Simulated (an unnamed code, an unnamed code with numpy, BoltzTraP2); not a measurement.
# SrGaGeH: band edges, effective masses and transport, part 2 of 3

How do electrons and holes move in SrGaGeH? Find the band edges, their curvature and the transport coefficients against doping.

unnamed code; DFT LDA, scalar-relativistic, plane waves, PAW.

So far, gap on the ground-state mesh (eV): step 2 (a first look on a coarse mesh) 0.169; step 3 (relaxing cell and atoms, k-mesh 9×9×8, smearing width 0.01 eV) 0.348; step 4 (relaxing cell and atoms, k-mesh 12×12×8, smearing width 0.02 eV) 0.340. The relaxed cell has a = 4.153, c = 4.782 Å (conventional setting).

## 5. Tighter thresholds

The runs that follow take small differences, which need a base closer to rest than an ordinary relaxation gives.

input.yaml

```yaml
crystal:
  lattice:
    - [4.1528468857, 0.0, 0.0]
    - [-2.0764234429, 3.5964709011, 0.0]
    - [0.0, 0.0, 4.7822794829]
  atoms:
    - { symbol: Sr, position: [0.3333333333, 0.6666666667, -0.0038855272] }
    - { symbol: Ga, position: [0.0, 0.0, 0.5534825398] }
    - { symbol: Ge, position: [0.6666666667, 0.3333333333, 0.4339272938] }
    - { symbol: H, position: [0.0, 0.0, 0.9150756936] }
kpoints:
  mp_grid: { grid: [12, 12, 8] }
hamiltonian:
  xc: lda
scf:
  occupations: { method: fixed }
output:
  forces: true
  stress: true
  eigenvalues: true
relax:
  adjacent_minimum: "off"
  f_tol: 0.001
  max_steps: 60
  cell: { stress_tol: 0.01 }
```

On the command line:

```bash
$ dft run input.yaml --threads 2 --pin off --max-ram 5120MiB --backend cpu --events-out ev --progress --plain --runs-dir out
```

Numbers of over 12 decimals in the logs are rounded to 6 here.

The log of the run:

```text
[...]
Crystal: 4 atoms, lattice volume = 71.426 Å³
Basis set: ecut = 420 eV, 1389 PW (Γ)
Bands: 23, of which v1, the nominal top of the filled ones, is band 19 counted from 1 (18 counted from 0)
Symmetry: 6 space group operations
[...]
k-points: 131 of 1152 (time reversal used)
[...]
--- Relaxed structure (4 steps of the walk, 3 accepted, 1 SCFs on fresh bases) ---
[...]
cell:  # Å, volume = 71.4374 Å³
    - [4.152296, 2.8863623236156735e-11, 0]
    - [-2.076148, 3.595994, 0]
    - [0, 0, 4.784301]
  atoms:
    - { symbol: Sr, position: [0.333333, 0.666667, -0.00394501] }
    - { symbol: Ga, position: [0, 0, 0.553487] }
    - { symbol: Ge, position: [0.666667, 0.333333, 0.433987] }
    - { symbol: H, position: [0, 0, 0.915071] }
[key lines of the parts left out:]
SCF converged after 6 iterations
Free energy (F): -11384.896725 eV
Fermi energy:    9.374022 eV
P = ⅓ Tr σ = 0.0016 GPa (0.016 kbar)
```

Run time: 50 s. Hardware: 2 threads of Arm Neoverse V2, shared host; peak memory 0.53 GiB.

Little changed from the start: no atom moved by 0.005 Å and no cell edge by 0.1 %.

Numbers from this step:

```
pressure                            : 0.001586 GPa
gap on the ground-state mesh        : 0.3426 eV
direct gap on the ground-state mesh : 0.4652 eV
```

## 6. Bands over the whole zone

Transport needs the bands over the whole zone. They are solved at fixed density on 18×18×12 points, with empty bands.

input.yaml

```yaml
crystal:
  lattice:
    - [4.1522960496, 0.0, 0.0]
    - [-2.0761480248, 3.595993863, 0.0]
    - [0.0, 0.0, 4.7843007322]
  atoms:
    - { symbol: Sr, position: [0.3333333333, 0.6666666667, -0.0039450062] }
    - { symbol: Ga, position: [0.0, 0.0, 0.5534867155] }
    - { symbol: Ge, position: [0.6666666667, 0.3333333333, 0.4339873791] }
    - { symbol: H, position: [0.0, 0.0, 0.9150709115] }
kpoints:
  mp_grid: { grid: [12, 12, 8] }
  band_path:
    path:
      - [[0.0, 0.0, 0.0], [0.5, 0.0, 0.0], [0.33333333, 0.33333333, 0.0], [0.0, 0.0, 0.0], [0.0, 0.0, 0.5], [0.5, 0.0, 0.5], [0.33333333, 0.33333333, 0.5], [0.0, 0.0, 0.5]]
      - [[0.5, 0.0, 0.5], [0.5, 0.0, 0.0]]
      - [[0.33333333, 0.33333333, 0.5], [0.33333333, 0.33333333, 0.0]]
    npoints: 8
hamiltonian:
  xc: lda
scf:
  occupations: { method: gaussian, width: 0.01 }
  n_extra_bands: 10
output:
  eigenvalues: true
  boltztrap: { nscf_kmesh: [18, 18, 12] }
checkpoint:
  read: start.run
  write: ck
  compress: false
  write_wavefunctions: false
  write_every: 100000
```

The log of the run:

```text
[...]
Crystal: 4 atoms, lattice volume = 71.437 Å³
Basis set: ecut = 420 eV, 1389 PW (Γ)
Bands: 29, of which v1, the nominal top of the filled ones, is band 19 counted from 1 (18 counted from 0)
Symmetry: 6 space group operations
[...]
k-points: 131 of 1152 (time reversal used)
[...]
Stability of the state it starts from, as read at its close in the unpolarized treatment: not read negative (Ritz values of 1 − χ₀K, real part plus size of imaginary part, from 1.0 to 3.7, by its mixing steps under the symmetry group of the SCF that read it)
[...]
SCF iter   3: F=-11384.896725 eV  HF=-11384.896725 eV  |F-HF|=3.49e-10  |Δ(HF+E_count)|=  5.15e-10  Δρ=1.23e-6  dr2=4.97e-10  ethr=3.10e-12  ⟨swp⟩=1.3  Hψ=9110  notcnv=0
SCF 1 converged in 3 iterations: F = -11384.896725 eV  dr2 = 4.97e-10
[...]
NSCF: frozen V_eff on 75 k-points
[...]
SCF converged after 3 iterations
Free energy (F): -11384.896725 eV
[...]
Internal energy: -11384.896725 eV  (E = F + TS)
E sigma→0 (E₀):  -11384.896725 eV
Fermi energy:    9.545184 eV
[...]
--- Band table (eV; the first three rows and the last of 131) ---
  k-point 0: bands = [... 15 lower, 4.4693, 7.4537, 8.4967, 8.4967, 9.9898, 12.7187, 12.7187, 13.5506, ... 6 higher]
  k-point 1: bands = [... 15 lower, 4.1521, 7.7276, 8.5653, 8.5653, 10.0833, 12.2304, 12.2304, 13.4702, ... 6 higher]
  k-point 2: bands = [... 15 lower, 3.4997, 8.2998, 8.7538, 8.7538, 10.2540, 11.6005, 11.6005, 12.8358, ... 6 higher]
  k-point 130: bands = [... 15 lower, 1.8888, 4.9572, 6.0114, 7.8193, 11.7432, 13.3543, 13.7486, 14.3263, ... 6 higher]
```

The job ended after 40 s (2 threads; peak memory 0.61 GiB; 79 s of CPU time).

Electronic bands along the path, in eV, zero at the Fermi level of the run; v1 is the highest filled band, c1 the lowest empty one:

```tsv
point	v3	v2	v1	c1	c2	c3	c4
Γ	-2.09	-1.05	-1.05	0.45	3.17	3.17	4.00
halfway	-3.07	-1.69	-1.60	0.85	2.54	2.90	3.21
M	-3.70	-2.05	-1.14	0.17	1.53	2.71	2.99
halfway	-3.87	-3.00	-1.15	0.64	2.03	2.87	4.23
K	-4.38	-3.20	-1.19	0.47	2.46	3.69	5.22
halfway	-3.08	-2.45	-1.57	1.88	2.01	2.42	3.36
Γ	-2.09	-1.05	-1.05	0.45	3.17	3.17	4.00
halfway	-1.25	-0.79	-0.79	0.71	2.06	2.06	3.29
A	-0.43	-0.43	-0.17	0.29	1.42	1.42	2.54
halfway	-3.97	-1.77	-1.49	1.18	2.83	2.97	4.22
L	-4.79	-2.48	-2.10	1.16	3.13	4.30	5.11
halfway	-4.69	-3.11	-1.91	2.38	2.74	4.39	4.54
H	-4.59	-3.53	-1.73	2.20	3.81	4.20	4.78
halfway	-4.28	-2.39	-1.53	1.88	3.01	3.36	3.57
A	-0.43	-0.43	-0.17	0.29	1.42	1.42	2.54
jump to L	-4.79	-2.48	-2.10	1.16	3.13	4.30	5.11
halfway	-4.21	-2.28	-1.67	0.42	2.38	3.75	4.09
M	-3.70	-2.05	-1.14	0.17	1.53	2.71	2.99
jump to H	-4.59	-3.53	-1.73	2.20	3.81	4.20	4.78
halfway	-4.01	-3.99	-1.50	2.15	3.39	3.42	4.15
K	-4.38	-3.20	-1.19	0.47	2.46	3.69	5.22
```

The path shows an indirect gap of 0.34 eV (valence top at A, conduction bottom at M). The least direct gap is 0.46 eV.

## 7. Effective masses

The curvature is taken from levels at small steps around each extremum, in 13 directions and at two step lengths.

input.yaml, the sections that differ from step 6:

```yaml
kpoints:
  mp_grid: { grid: [12, 12, 8] }
output:
  eigenvalues: true
  eigenstates:
    kpoints:
      - [0.0, -0.5, 0.0]
      - [0.005286868, -0.502643434, 0.0]
      - [0.0, -0.495421438, 0.0]
      - [0.0, -0.5, 0.006091561]
      - [0.00373838, -0.498631658, 0.0]
      - [0.00373838, -0.505106722, 0.0]
      - [0.00373838, -0.50186919, 0.004307384]
      - [0.00373838, -0.50186919, -0.004307384]
      [... 204 more points cut here ...]
# crystal, hamiltonian, scf, checkpoint: as in step 6
```

The log of the run:

```text
[...]
Crystal: 4 atoms, lattice volume = 71.437 Å³
Basis set: ecut = 420 eV, 1389 PW (Γ)
Bands: 29, of which v1, the nominal top of the filled ones, is band 19 counted from 1 (18 counted from 0)
Symmetry: 6 space group operations
[...]
k-points: 131 of 1152 (time reversal used)
[...]
SCF iter   3: F=-11384.896725 eV  HF=-11384.896725 eV  |F-HF|=3.49e-10  |Δ(HF+E_count)|=  5.15e-10  Δρ=1.23e-6  dr2=4.97e-10  ethr=3.10e-12  ⟨swp⟩=1.3  Hψ=9110  notcnv=0
SCF 1 converged in 3 iterations: F = -11384.896725 eV  dr2 = 4.97e-10
[...]
SCF converged after 3 iterations
Free energy (F): -11384.896725 eV
[...]
Internal energy: -11384.896725 eV  (E = F + TS)
E sigma→0 (E₀):  -11384.896725 eV
Fermi energy:    9.545184 eV
[...]
--- Band table (eV; the first three rows and the last of 131) ---
  k-point 0: bands = [... 15 lower, 4.4693, 7.4537, 8.4967, 8.4967, 9.9898, 12.7187, 12.7187, 13.5506, ... 6 higher]
  k-point 1: bands = [... 15 lower, 4.1521, 7.7276, 8.5653, 8.5653, 10.0833, 12.2304, 12.2304, 13.4702, ... 6 higher]
  k-point 2: bands = [... 15 lower, 3.4997, 8.2998, 8.7538, 8.7538, 10.2540, 11.6005, 11.6005, 12.8358, ... 6 higher]
  k-point 130: bands = [... 15 lower, 1.8888, 4.9572, 6.0114, 7.8193, 11.7432, 13.3543, 13.7486, 14.3263, ... 6 higher]
```

Run time: 25 s. Hardware: 2 threads; peak memory 0.53 GiB; 50 s of CPU time.

Numbers from this step:

```
gap                             : 0.3426 eV
least direct gap at the extrema : 0.4652 eV
```

Principal masses from central differences at 0.008 and 0.03 1/Å; none where several bands meet, where no mass tensor could be fitted or where the gap at the point is too small for a parabola. Band extrema:

```tsv
band	point	k1	k2	k3	valleys in the zone	degeneracy	E - E_VBM (eV)	direct gap there (eV)	m1 (m_e)	m2 (m_e)	m3 (m_e)	DOS mass of one valley (m_e)	conductivity mass (m_e)	non-parabolicity (1/eV)
conduction	M	0	-0.5	0	3	1	0.3426	1.31	0.123	0.33	9.09	0.716	0.266	-
conduction	A	0	0	-0.5	1	1	0.4652	0.4652	0.0347	0.0347	0.137	0.0549	0.0462	1.8
conduction	Γ	0	0	0	1	1	0.6158	1.493	0.0926	0.0927	1	0.205	0.133	0.75
valence	A	0	0	-0.5	1	1	0	0.4652	0.124	0.246	0.249	0.197	0.186	-
```

Cartesian directions of the cell. Directional masses, by row:

```tsv
band	point	branch from the edge	offset from the edge (eV)	m along 100 (m_e)	m along 010 (m_e)	m along 001 (m_e)	m along 110 (m_e)	m along 101 (m_e)	m along 011 (m_e)	m along 111 (m_e)
conduction	M	1	0	0.123	0.58	0.717	0.203	0.209	8.19	0.357
conduction	A	1	0	0.0347	0.0347	0.138	0.0347	0.0554	0.0554	0.0462
conduction	Γ	1	0	0.0927	0.0927	1.01	0.0927	0.17	0.169	0.133
valence	A	1	0	0.247	0.249	0.124	0.247	0.165	0.167	0.185
```

Band alignment, in eV, zero at the valence-band maximum:

```tsv
	energy (eV)
conduction M	0.34
conduction A	0.47
conduction Γ	0.62
valence A	0.00
```

The refined gap is 0.343 eV, within a few meV of the value on the ground-state mesh.

## 8. Transport from the interpolated bands

Boltzmann transport with one relaxation time: doping only moves the chemical potential, and τ drops out of the Seebeck and Hall coefficients.

This step: DFT LDA, scalar-relativistic, plane waves, PAW (unnamed code with numpy post-processing).

This step gave:

```
hole density-of-states mass at 300 K     : 0.207 m_e, all valleys
electron density-of-states mass at 300 K : 1.53 m_e, all valleys; rough where light
gap used                                 : 0.3426 eV
```

Rigid bands, constant relaxation time; rows that the mesh does not resolve are left out; y agrees with x. Transport, by row, the first 40 of 47 rows:

```tsv
T (K)	doping (cm^-3, + holes)	mu - E_VBM (eV)	S x (uV/K)	S z (uV/K)	sigma/tau x (1/(Ω m s))	sigma/tau z (1/(Ω m s))	kappa_e/tau x (W/(m K s))	kappa_e/tau z (W/(m K s))	S² sigma/tau x (W/(m K² s))	S² sigma/tau z (W/(m K² s))	R_H, B along z (cm³/C)	Lorenz number (1e-8 V²/K²)	conductivity mass (m_e)	minority/majority carriers	mean S with tau ~ 1/DOS (uV/K)
300	-1.00e21	0.6303	-31.8	-48.6	1.22e20	3.01e19	8.80e14	2.38e14	1.23e11	7.11e10	-0.00393	2.43	0.309	6.10e-14	-7.1
300	-3.00e20	0.458	-71.5	-80.4	4.16e19	8.17e18	2.69e14	5.46e13	2.13e11	5.28e10	-0.0122	2.16	0.277	1.60e-10	-54.9
300	-3.00e19	0.3369	-241	-247.8	4.38e18	7.80e17	2.20e13	4.21e12	2.55e11	4.79e10	-0.121	1.68	0.266	1.70e-7	-223.6
300	-1.00e19	0.3043	-334.3	-340.5	1.46e18	2.60e17	7.11e12	1.36e12	1.64e11	3.01e10	-0.364	1.63	0.265	1.80e-6	-316.4
300	-3.00e18	0.2718	-437.5	-443.4	4.40e17	7.78e16	2.11e12	4.11e11	8.42e10	1.53e10	-1.21	1.61	0.265	2.10e-5	-419
300	-1.00e18	0.243	-531.9	-536.4	1.47e17	2.60e16	7.16e11	1.55e11	4.15e10	7.47e9	-3.64	1.66	0.265	2.00e-4	-508.1
300	-1.00e17	0.1837	-708.7	-583.9	1.52e16	2.93e15	2.16e11	2.01e11	7.61e9	9.99e8	-34.3	6.34	0.259	0.019	-296.7
300	1.00e17	0.081	468.6	470.8	1.04e16	1.50e16	2.89e11	1.11e11	2.28e9	3.32e9	58.6	6.42	0.241	0.019	397.9
300	1.00e18	0.0194	321.8	284	9.72e16	1.41e17	8.23e11	7.25e11	1.01e10	1.14e10	6.44	2.36	0.252	1.80e-4	207.9
300	3.00e18	-0.0141	243.1	199.3	2.80e17	3.92e17	2.38e12	2.08e12	1.65e10	1.55e10	2.14	2.4	0.267	1.60e-5	124.9
300	1.00e19	-0.0589	180.3	123.1	8.62e17	1.05e18	7.39e12	6.13e12	2.80e10	1.59e10	0.629	2.52	0.305	8.60e-7	55.4
300	3.00e19	-0.1116	139.5	77.7	2.50e18	2.14e18	1.88e13	1.40e13	4.87e10	1.29e10	0.203	2.41	0.355	3.70e-8	31.9
300	1.00e20	-0.1944	82.8	48.7	8.63e18	4.23e18	5.97e13	3.09e13	5.91e10	1.00e10	0.0564	2.33	0.393	4.50e-10	34.2
300	3.00e20	-0.3158	52.1	50	2.48e19	9.21e18	1.80e14	7.01e13	6.74e10	2.30e10	0.0254	2.44	0.43	1.40e-12	18.3
300	1.00e21	-0.5199	27.2	33.5	7.27e19	2.90e19	5.15e14	2.12e14	5.39e10	3.25e10	0.0119	2.37	0.485	1.50e-16	6.8
600	-1.00e21	0.6183	-64.1	-101.4	1.18e20	3.22e19	1.61e15	5.26e14	4.86e11	3.31e11	-0.00402	2.32	0.314	7.20e-8	-24.5
600	-3.00e20	0.4436	-128	-149.6	4.02e19	8.45e18	4.67e14	1.21e14	6.58e11	1.89e11	-0.0125	1.98	0.286	7.10e-6	-99.2
600	-1.00e20	0.351	-212	-229.9	1.38e19	2.74e18	1.45e14	3.59e13	6.22e11	1.45e11	-0.0369	1.79	0.278	1.30e-4	-185
600	-3.00e19	0.2765	-311.5	-324.6	4.21e18	8.18e17	4.50e13	1.26e13	4.09e11	8.62e10	-0.122	1.85	0.275	0.0018	-275.6
600	-1.00e19	0.217	-394.6	-376.6	1.44e18	2.88e17	2.38e13	1.09e13	2.25e11	4.08e10	-0.351	3.08	0.271	0.017	-285.1
600	-3.00e18	0.1607	-412	-225.9	5.35e17	1.33e17	3.18e13	1.77e13	9.08e10	6.80e9	-0.805	11.2	-	0.14	-31.9
600	-1.00e18	0.1291	-310.3	4.7	3.48e17	1.22e17	4.42e13	1.88e13	3.35e10	2640000	-0.789	21.9	-	0.48	145.1
600	-1.00e17	0.1117	-195.7	122.6	3.02e17	1.34e17	4.99e13	1.73e13	1.16e10	2.02e9	-0.428	26.4	-	0.93	198.9
600	1.00e17	0.1078	-164.6	144.8	2.97e17	1.39e17	5.07e13	1.67e13	8.04e9	2.92e9	-0.308	26.9	-	0.93	206.7
600	1.00e18	0.0902	-19.3	217.6	2.92e17	1.69e17	5.14e13	1.42e13	1.09e8	8.02e9	0.288	25.9	-	0.47	224.6
600	3.00e18	0.0575	194.7	263.3	3.68e17	2.72e17	4.23e13	1.05e13	1.40e10	1.89e10	0.949	15.7	-	0.14	214.2
600	1.00e19	-0.0034	280.2	223.5	8.89e17	6.96e17	2.75e13	1.09e13	6.98e10	3.47e10	0.577	4.44	0.347	0.015	151.9
600	3.00e19	-0.0734	226.5	160.5	2.55e18	1.69e18	4.04e13	2.32e13	1.31e11	4.35e10	0.207	2.56	0.374	0.0013	95.3
600	1.00e20	-0.1719	152.4	112.2	8.42e18	4.02e18	1.16e14	6.21e13	1.96e11	5.06e10	0.0651	2.35	0.405	5.70e-5	61.6
600	3.00e20	-0.3003	98.1	93.7	2.44e19	9.38e18	3.36e14	1.48e14	2.35e11	8.23e10	0.0277	2.35	0.436	1.60e-6	36.6
600	1.00e21	-0.5093	56.4	67.2	7.06e19	2.89e19	9.96e14	4.38e14	2.24e11	1.31e11	0.0116	2.38	0.497	8.40e-9	13.5
900	-1.00e21	0.5995	-94.8	-144.2	1.13e20	3.44e19	2.15e15	7.89e14	1.02e12	7.16e11	-0.0041	2.17	0.324	1.30e-5	-46.7
900	-3.00e20	0.4153	-170.4	-210.4	3.82e19	9.05e18	6.48e14	2.17e14	1.11e12	4.00e11	-0.0128	1.97	0.297	4.70e-4	-129.5
900	-1.00e20	0.3014	-254.2	-284.5	1.33e19	2.96e18	2.43e14	8.72e13	8.57e11	2.40e11	-0.0373	2.16	0.288	0.0061	-203.8
900	-3.00e19	0.2028	-318.7	-298	4.45e18	1.04e18	1.85e14	8.57e13	4.52e11	9.23e10	-0.103	5.09	-	0.067	-175.2
900	-1.00e19	0.1399	-274.9	-149	2.36e18	6.69e17	2.60e14	1.12e14	1.78e11	1.49e10	-0.136	13	-	0.32	-12.1
900	-3.00e18	0.1089	-190.2	-25.1	1.91e18	6.43e17	3.05e14	1.14e14	6.92e10	4.04e8	-0.0904	18	-	0.7	70.3
900	-1.00e18	0.0995	-155.1	12.5	1.84e18	6.52e17	3.16e14	1.12e14	4.42e10	1.02e8	-0.0633	19.1	-	0.89	89.9
900	-1.00e17	0.0952	-138	28.9	1.81e18	6.59e17	3.20e14	1.11e14	3.45e10	5.49e8	-0.0493	19.5	-	0.99	97.8
900	1.00e17	0.0942	-134.2	32.4	1.80e18	6.61e17	3.20e14	1.11e14	3.24e10	6.95e8	-0.046	19.6	-	0.99	99.4
```

Mean of the diagonal. The Seebeck coefficient by p-type doping:

```tsv
p-type doping (cm^-3)	300 K (μV/K)	600 K (μV/K)	900 K (μV/K)
1.0e17	469	-61.5	-78.6
1.0e18	309	59.7	-61.5
3.0e18	228	218	-23.5
1.0e19	161	261	91.7
3.0e19	119	204	209
1.0e20	71.4	139	191
3.0e20	51.4	96.7	138
1.0e21	29.3	60	91.4
```

The density of states has structure finer than the step of the table below, so its rows give means over 0.1 eV, whole bins alone (the curve runs from -1.5 to 1.84 eV). Peaks (eV: height): -1.02: 2.99, 1.82: 2.24.

Density of states against energy, zero at the valence-band maximum; means over each step:

```tsv
energy (eV)	density of states (states/eV/cell)
-1.4	2.52
-1.3	2.56
-1.2	2.54
-1.1	2.64
-1.0	2.58
-0.9	1.53
-0.8	0.886
-0.7	0.587
-0.6	0.428
-0.5	0.318
-0.4	0.226
-0.3	0.148
-0.2	0.0824
-0.1	0.0329
0.0	0.00295
0.1	0
0.2	0
0.3	0.00985
0.4	0.178
0.5	0.258
0.6	0.327
0.7	0.495
0.8	0.703
0.9	0.865
1.0	0.931
1.1	1.03
1.2	1.17
1.3	1.51
1.4	1.73
1.5	1.71
1.6	1.71
1.7	1.87
```

The hot, lightly doped rows show conduction by both carriers. Its onset is set by the gap, which a semilocal level does not get right.

Settings: bands on 18×18×12 points, 2233 star functions (5 a point), sums on 90×90×70; no shift of the gap.

The thermal density-of-states mass of electrons, 1.5 mₑ, agrees with 1.5 mₑ from the curvature and the valley count.

[end of part 2 of 3]

[Launcher and loader lines and one remark on files are left out of these logs.]

[Logs are printed without paths, hosts, clocks, repeated set-up lines and the standing remarks that a program may print on its own settings, such as how far it seeks lower states.]

[Hosts, paths, dates, database ids (printed as entryN), source tags and the programs' standing remarks are cut or masked in the printed files.]
